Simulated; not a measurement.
# Magnetic state of BaMn2P2 from several starts

Aim: find out whether BaMn2P2 carries moments, and which collinear order costs least.

Method: PBEsol; plane-wave spin-polarised DFT, collinear, default PAW files, self-consistent single point.

The experiments to compare with:

For BaMn2P2 (literature sample), “Short- and long-range magnetic order in LaMnAsO” (2015, arxiv:1512.07085) quotes earlier work: moment (ordered moment per Mn at low temperature) 4.2 ± 0.1 μB [literature value in a comparison table; exact low temperature not stated].

Most raw output is cut from this account.

## 1. Starting point

The structure is tetragonal, space group I4/mmm (No. 139). Conventional cell: a = 4.037 Å, b = 4.037 Å, c = 13.061 Å, α = 90.00°, β = 90.00°, γ = 90.00°. Nearest to Ba lie 8 P at 3.41 Å. Mn has 4 P at 2.46 Å nearest. Nearest to P lie 4 Mn at 2.46 Å and 4 Ba at 3.41 Å. Farther neighbours are not listed.

Structure file:

```cif
data_structure
_symmetry_space_group_name_H-M 'P 1'
_symmetry_Int_Tables_number 1
_cell_length_a 7.1271
_cell_length_b 7.1271
_cell_length_c 7.1271
_cell_angle_alpha 147.096
_cell_angle_beta 147.096
_cell_angle_gamma 47.222
_cell_volume 106.43
loop_
_atom_site_label
_atom_site_type_symbol
_atom_site_fract_x
_atom_site_fract_y
_atom_site_fract_z
_atom_site_occupancy
Ba1 Ba 0.00000 0.00000 0.00000 1
Mn2 Mn 0.75000 0.25000 0.50000 1
Mn3 Mn 0.25000 0.75000 0.50000 1
P4 P 0.35700 0.35700 0.00000 1
P5 P 0.64300 0.64300 0.00000 1
```

## 2. Order 1, typed as ferro ++

The first start has every moment pointing the same way.

input.yaml reads:

```yaml
crystal:
  lattice:
    - [-2.0185, 2.0185, 6.5305]
    - [2.0185, -2.0185, 6.5305]
    - [2.0185, 2.0185, -6.5305]
  atoms:
    - { symbol: Ba, position: [0.0, 0.0, 0.0] }
    - { symbol: Mn, position: [0.75, 0.25, 0.5], spin: 3.5 }
    - { symbol: Mn, position: [0.25, 0.75, 0.5], spin: 3.5 }
    - { symbol: P, position: [0.357, 0.357, 0.0] }
    - { symbol: P, position: [0.643, 0.643, 0.0] }
magnetization:
  spin_polarized: true
kpoints:
  mp_grid: { grid: [16, 16, 16] }
hamiltonian:
  xc: pbesol
scf:
  occupations: { method: fermi_dirac, width: 0.05 }
  lower_state_search: "off"
checkpoint:
  write: ground.run
  compress: false
  write_wavefunctions: false
  write_every: 100000
```

On the command line:

```console
$ dft run input.yaml --threads 4 --pin off --max-ram 8192MiB --backend cpu --events-out ev --progress --plain --runs-dir out
```

Wall time 64 s (4 threads of Arm Neoverse V2, shared host); peak memory 1.7 GiB; 4.1 min of CPU time.

Site moment by atom:

```tsv
atom	site moment (μB)
Ba1	-0.01
Mn2	2.17
Mn3	2.17
P4	-0.10
P5	-0.10
```

The run ends ferromagnetic, with moments up to 2.17 μB.

## 3. Start 2: antiferro q=(0,1/2,0) +−+−

Wavevectors q are in fractions of the reciprocal vectors of the first cell as typed.

Opposed moments come next; the k mesh has the same density, so that energies compare.

The cell is doubled to 10 atoms to hold this order.

input.yaml, the sections that differ from step 2:

```yaml
crystal:
  lattice:
    - [-2.0185, 2.0185, 6.5305]
    - [4.037, -4.037, 13.061]
    - [2.0185, 2.0185, -6.5305]
  atoms:
    - { symbol: Ba, position: [0.0, 0.0, 0.0] }
    - { symbol: Ba, position: [0.0, 0.5, 0.0] }
    - { symbol: Mn, position: [0.75, 0.125, 0.5], spin: 3.5 }
    - { symbol: Mn, position: [0.75, 0.625, 0.5], spin: -3.5 }
    - { symbol: Mn, position: [0.25, 0.375, 0.5], spin: 3.5 }
    - { symbol: Mn, position: [0.25, 0.875, 0.5], spin: -3.5 }
    - { symbol: P, position: [0.357, 0.1785, 0.0] }
    - { symbol: P, position: [0.357, 0.6785, 0.0] }
    - { symbol: P, position: [0.643, 0.3215, 0.0] }
    - { symbol: P, position: [0.643, 0.8215, 0.0] }
kpoints:
  mp_grid: { grid: [16, 8, 16] }
output:
  write_density: true
  write_potential: true
  elf: true
  volumetric_format: npy
# magnetization, hamiltonian, scf, checkpoint: as in step 2
```

Wall time 3.4 min (4 threads); peak memory 6.5 GiB.

Site moment by atom:

```tsv
atom	site moment (μB)
Ba1	0.00
Ba2	0.00
Mn3	3.04
Mn4	-3.04
Mn5	3.04
Mn6	-3.04
P7	-0.03
P8	0.03
P9	-0.03
P10	0.03
```

The run ends antiferromagnetic, with moments up to 3.04 μB, 61.5 meV an atom below the first run in free energy.

## 4. Start 3: antiferro +−

A self-consistent run from these starting moments shows which magnetic state they lead to.

input.yaml, the sections that differ from step 3:

```yaml
crystal:
  lattice:
    - [-2.0185, 2.0185, 6.5305]
    - [2.0185, -2.0185, 6.5305]
    - [2.0185, 2.0185, -6.5305]
  atoms:
    - { symbol: Ba, position: [0.0, 0.0, 0.0] }
    - { symbol: Mn, position: [0.75, 0.25, 0.5], spin: 3.5 }
    - { symbol: Mn, position: [0.25, 0.75, 0.5], spin: -3.5 }
    - { symbol: P, position: [0.357, 0.357, 0.0] }
    - { symbol: P, position: [0.643, 0.643, 0.0] }
kpoints:
  mp_grid: { grid: [16, 16, 16] }
# magnetization, hamiltonian, scf, checkpoint: as in step 3
# output: removed
```

The job ended after 70 s (4 threads; peak memory 1.9 GiB).

Site moment by atom:

```tsv
atom	site moment (μB)
Ba1	0.00
Mn2	3.25
Mn3	-3.25
P4	0.00
P5	0.00
```

The run ends antiferromagnetic, with moments up to 3.25 μB, 133 meV an atom below the first run in free energy.

## 5. Start 4: antiferro q=(0,0,1/2) +−+−

This order needs a doubled cell of 10 atoms.

input.yaml, the sections that differ from step 4:

```yaml
crystal:
  lattice:
    - [-2.0185, 2.0185, 6.5305]
    - [2.0185, -2.0185, 6.5305]
    - [4.037, 4.037, -13.061]
  atoms:
    - { symbol: Ba, position: [0.0, 0.0, 0.0] }
    - { symbol: Ba, position: [0.0, 0.0, 0.5] }
    - { symbol: Mn, position: [0.75, 0.25, 0.25], spin: 3.5 }
    - { symbol: Mn, position: [0.75, 0.25, 0.75], spin: -3.5 }
    - { symbol: Mn, position: [0.25, 0.75, 0.25], spin: 3.5 }
    - { symbol: Mn, position: [0.25, 0.75, 0.75], spin: -3.5 }
    - { symbol: P, position: [0.357, 0.357, 0.0] }
    - { symbol: P, position: [0.357, 0.357, 0.5] }
    - { symbol: P, position: [0.643, 0.643, 0.0] }
    - { symbol: P, position: [0.643, 0.643, 0.5] }
kpoints:
  mp_grid: { grid: [16, 16, 8] }
# magnetization, hamiltonian, scf, checkpoint: as in step 4
```

Elapsed: 83 s, on 4 threads; peak memory 4.6 GiB; 5.5 min of CPU time.

The run ends antiferromagnetic, with moments up to 3.23 μB, 71.8 meV an atom below the first run in free energy.

## 6. Energies of the orders

Lowest of the starts tried; no proof of the ground state. Ranking, by row:

```tsv
typed order	final state	order kept	energy over the lowest (meV an atom)	energy (meV a magnetic atom)	largest moment (μB)	net moment (μB a cell)	atoms
antiferro +-	antiferromagnetic	yes	0	0	3.249	0	5
antiferro q=(0,0,1/2) +-+-	antiferromagnetic	yes	61.16	152.9	3.231	0	10
antiferro q=(0,1/2,0) +-+-	antiferromagnetic	yes	71.46	178.6	3.043	0	10
ferro ++	ferromagnetic	yes	132.9	332.4	2.168	4.34	5
```

## 7. Results

| Item | Value |
| --- | --- |
| lowest state found | antiferromagnetic (typed antiferro +−) |
| largest site moment in that state | 3.25 μB |
| net moment a cell in that state | 0 μB |
| next state | antiferromagnetic, 153 meV a magnetic atom higher |

What this shows: Of the runs that finished, the antiferromagnetic state from the start «antiferro +−» lies lowest, with moments up to 3.25 μB, 153 meV a magnetic atom below the next, another antiferromagnetic state. The moment on Mn2 and its copies runs from 2.17 to 3.25 μB over the orders, so it hangs on the order, and a model of rigid spins is rough.

Caveats: Only free energies at a smearing of 0.05 eV are compared; with states at the Fermi level the differences shift at zero width. Only 4 distinct end states were reached, which is no proof of the ground state: further patterns and wavevectors are not in the ranking. Computed site moments are spin alone, inside a sphere; measured ones hold the orbital part as well. The cell is a database entry; whether it is the phase that this substance takes at low temperature was not checked, so the results belong to this structure alone. The program's own search for lower states was off in the run that this rests on.

Computed beside measured:

| quantity | measured | PBEsol |
| --- | --- | --- |
| moment (Mn) (μB) | 4.2 | 3.25 (-22.6 %) |

Measured values from arxiv:1512.07085 (2015).

**Verdict.** The moment is off by -22.6 %. No cell relaxation is part of this session.

[Logs and program files are shortened in this print: banners, set-up blocks, solver, clock and traceback lines can be left out without a mark of their own.]

[Logs are printed without paths, hosts, clocks, repeated set-up lines and the standing remarks that a program may print on its own settings, such as how far it seeks lower states.]

[Hosts, paths, dates, database ids (printed as entryN), source tags and the programs' standing remarks are cut or masked in the printed files.]

[Where a cell is said to come from a database of computed structures, the database is the Materials Project.]
